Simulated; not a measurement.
# KMgH3 (Pm-3m): a band-gap study from PBE to G0W0 at the band limit, part 2 of 2

The study climbs from cheap functionals to G0W0 on KMgH3 (Pm-3m) and then asks what each convergence step is worth.

Density functionals, hybrids, G0W0, plane waves, PAW. Known limits of the many-body steps: not at the basis limit; coarse k mesh.

So far. Step 9 (G0W0, 4×4×4 mesh, 418 empty bands, screening to 200 eV): Against the run with 4×4×4 mesh, 194 empty bands, screening to 120 eV, the gap moves by +0.09 eV. Step 10 (G0W0@HSE06, 4×4×4 mesh, 418 empty bands, screening to …): Against the run with 4×4×4 mesh, 418 empty bands, screening to 200 eV on PBE, the gap moves by +0.62 eV, while the start moved by +1.02 eV.

In doubt: masses and optical values from hybrid runs of this build are listed as unsure (step 10), which bears on the screening that GW takes from such a start.

## 11. G0W0@PBE, 4×4×4 mesh, 418 empty bands, screening to 200 eV, plasmon pole

A plasmon pole stands in for the full frequency dependence of the screening; this run shows what that costs in accuracy.

This step: G0W0 on PBE, plane waves, PAW.

Input file input.yaml:

```yaml
crystal:
  lattice:
    - [4.025, 0.0, 0.0]
    - [0.0, 4.025, 0.0]
    - [0.0, 0.0, 4.025]
  atoms:
    - { symbol: K, position: [0.0, 0.0, 0.0] }
    - { symbol: Mg, position: [0.5, 0.5, 0.5] }
    - { symbol: H, position: [0.0, 0.5, 0.5] }
    - { symbol: H, position: [0.5, 0.0, 0.5] }
    - { symbol: H, position: [0.5, 0.5, 0.0] }
kpoints:
  mp_grid: { grid: [4, 4, 4] }
hamiltonian:
  xc: pbe
scf:
  occupations: { method: fixed }
gw:
  n_empty_bands: 418
  ecut_chi: 200.0
  qp_bands: [v2, c2]
  qp_kpoints: band_edges
  screening: { model: godby_needs }
```

The run is started by

```console
$ dft run input.yaml --threads 3 --pin off --max-ram 64512MiB --backend cuda --events-out ev --progress --plain --runs-dir out --devices 1 --max-vram 24GiB  # rebuilt from the run's record
```

Elapsed: 8.6 s, on 1 × NVIDIA H100 80GB HBM3 (shared by 3 runs) with 3 threads of AMD EPYC 7R13 (Zen 3), shared host; peak memory 1.7 GiB; 15 s of CPU time.

Numbers from this step:

- bands summed: 429
- plasmon-pole fit frequency: 21.57 eV
- RPA ε∞ on this mesh (eigenvalues): 3.270, 3.270, 3.270
- plane waves in the screening matrix: 437
- G0W0 gap on the mesh: 4.586 eV
- k of the valence top: 0, 0, -0.5
- k of the conduction bottom: -0.5, -0.5, -0.5
- starting gap on the mesh: 2.451 eV
- least direct G0W0 gap on the computed points: 6.770 eV

Against the run with 4×4×4 mesh, 418 empty bands, screening to 200 eV, the gap moves by +0.005 eV.

## 12. G0W0@PBE, 4×4×4 mesh, 620 empty bands, screening to 260 eV, hard PAW files

Other atomic data (hard PAW) test the pseudisation: the cutoff goes from 420 to 800 eV, with the same valence electrons. Bands and screening cutoff change too, so the step is no clean test of the files.

input.yaml, the sections that differ from step 11:

```yaml
hamiltonian:
  xc: pbe
  pseudopotentials: { kind: paw, source: dft }
gw:
  n_empty_bands: 620
  ecut_chi: 260.0
  qp_bands: [v2, c2]
  qp_kpoints: band_edges
  screening: { model: contour_deformation }
# crystal, kpoints, scf: as in step 11
```

The job ended after 13 s (1 × NVIDIA H100 80GB HBM3 (shared by 3 runs) with 3 threads; peak memory 2 GiB).

This step gave:

- bands summed: 631
- RPA ε∞ on this mesh (eigenvalues): 3.273, 3.273, 3.273
- plane waves in the screening matrix: 619
- G0W0 gap on the mesh: 4.603 eV
- k of the valence top: 0, 0, -0.5
- k of the conduction bottom: -0.5, -0.5, -0.5
- starting gap on the mesh: 2.445 eV
- least direct G0W0 gap on the computed points: 6.690 eV

Against the run with 4×4×4 mesh, 418 empty bands, screening to 200 eV, the gap moves by +0.02 eV.

## 13. G0W0@r2SCAN, 4×4×4 mesh, 418 empty bands, screening to 200 eV

This step: G0W0 on r2SCAN, plane waves, PAW.

input.yaml: that of step 12 with these lines changed.

```diff
@@ -14,4 +14,3 @@
 hamiltonian:
-  xc: pbe
-  pseudopotentials: { kind: paw, source: dft }
+  xc: r2scan
 scf:
@@ -19,4 +18,4 @@
 gw:
-  n_empty_bands: 620
-  ecut_chi: 260.0
+  n_empty_bands: 418
+  ecut_chi: 200.0
   qp_bands: [v2, c2]
```

Wall time 11 s (1 × NVIDIA H100 80GB HBM3 (shared by 3 runs) with 3 threads); peak memory 1.5 GiB; 17 s of CPU time.

This step gave:

```
bands summed                                 : 429
RPA ε∞ on this mesh (eigenvalues)            : 2.949, 2.949, 2.949
plane waves in the screening matrix          : 437
G0W0 gap on the mesh                         : 5.019 eV
k of the valence top                         : 0, 0, -0.5
k of the conduction bottom                   : -0.5, -0.5, -0.5
starting gap on the mesh                     : 3.110 eV
least direct G0W0 gap on the computed points : 7.155 eV
```

Against the run with 4×4×4 mesh, 418 empty bands, screening to 200 eV on HSE06, the gap moves by −0.19 eV, while the start moved by −0.36 eV.

## 14. The ladder

Times are wall times on 1 × NVIDIA H100 80GB HBM3 (shared by 3 runs) with 3 threads of AMD EPYC 7R13 (Zen 3), shared host, good to a factor of about two. G0W0 rows are gaps on the mesh, lowered by the amount that the mesh misses the start's edges, a rough step that assumes the same correction there.

| level | gap (eV) | least direct gap (eV) | time |
| --- | --- | --- | --- |
| PBE | 2.45 | 4.50 | 2.2 s |
| LDA | 2.06 | 4.22 | 4.9 s |
| PBEsol | 2.24 | 4.37 | 5.9 s |
| DDH-PBE0 | 4.42 | 6.72 | 8.7 s |
| G0W0@PBE (68 empty bands) | 4.33 | - | 3.2 s |
| G0W0@PBE (194 empty bands) | 4.49 | - | 5.2 s |
| G0W0@PBE (418 empty bands) | 4.58 | - | 7.5 s |
| G0W0@HSE06 (418 empty bands) | 5.21 | - | 18 s |
| G0W0@PBE (418 empty bands, plasmon pole) | 4.59 | - | 8.6 s |
| G0W0@PBE (620 empty bands, hard PAW) | 4.60 | - | 13 s |
| G0W0@r2SCAN (418 empty bands) | 5.02 | - | 11 s |

## 15. Adding up the best estimate

| term | eV | running total (eV) |
| --- | --- | --- |
| G0W0 on the mesh, top rung | 4.582 | 4.582 |
| to the limit, by a line in one over the bands through the two top rungs | +0.085 | 4.666 |

Changes that are not added in, each against a run with equal bands and cutoff:

| change | eV |
| --- | --- |
| start HSE06 | +0.62 |
| plasmon pole in place of full frequency | +0.005 |
| start r2SCAN | +0.44 |

## 16. Results

```
PBE gap                     : 2.45 eV, indirect
DDH-PBE0                    : 4.42 eV
G0W0, top rung on the mesh  : 4.58 eV
best estimate, G0W0@PBE     : 4.67 eV
GW settings of the top rung : 4×4×4 mesh, 418 empty bands, screening to 200 eV
known limits                : one-shot GW, static lattice; one k mesh, untested; coarse k mesh
```

What this shows: The best estimate for G0W0@PBE is 4.67 eV, indirect by PBE, against 2.45 eV at the start. The pair of rungs below gives a limit −0.08 eV away. On hard PAW files with 631 bands the gap on the mesh is 4.60 eV, against a limit of 4.67 eV on default PAW files; that run is itself short of its own limit, so the pair doesn't isolate the files. Of the changes left open the largest, +0.62 eV, comes from starting at HSE06. Among the functionals DDH-PBE0 comes nearest: −0.25 eV from the estimate. The RPA ε∞ on the GW mesh averages 3.3 against 3.5 from perturbation theory, which takes a denser mesh of its own and holds the xc response as well. All runs took 94 s, 70 % of it in G0W0. The 4×4×4 mesh is coarse for this cell (its supercell is 16 Å along the shortest edge). The RPA ε∞ on it, from the PBE start, is 3.27; such meshes misread the long-range screening, most where the gap is narrow. This is the ideal cubic cell; many perovskites, halides above all, are cubic only on average, and local tilts or off-centring can widen the gap.

[Paths, hosts, dates, memory and timing lines, banners, echoed tables and standing remarks are left out of the program output.]

[Logs are printed without paths, hosts, clocks, repeated set-up lines and the standing remarks that a program may print on its own settings, such as how far it seeks lower states.]

[Runs of the session that timed out or met a known fault of the program may be left out.]

[Cells called generated may have been cut or substituted from an entry of the Crystallography Open Database or the Materials Project.]

[Hosts, paths, dates, database ids (printed as entryN), source tags and the programs' standing remarks are cut or masked in the printed files.]
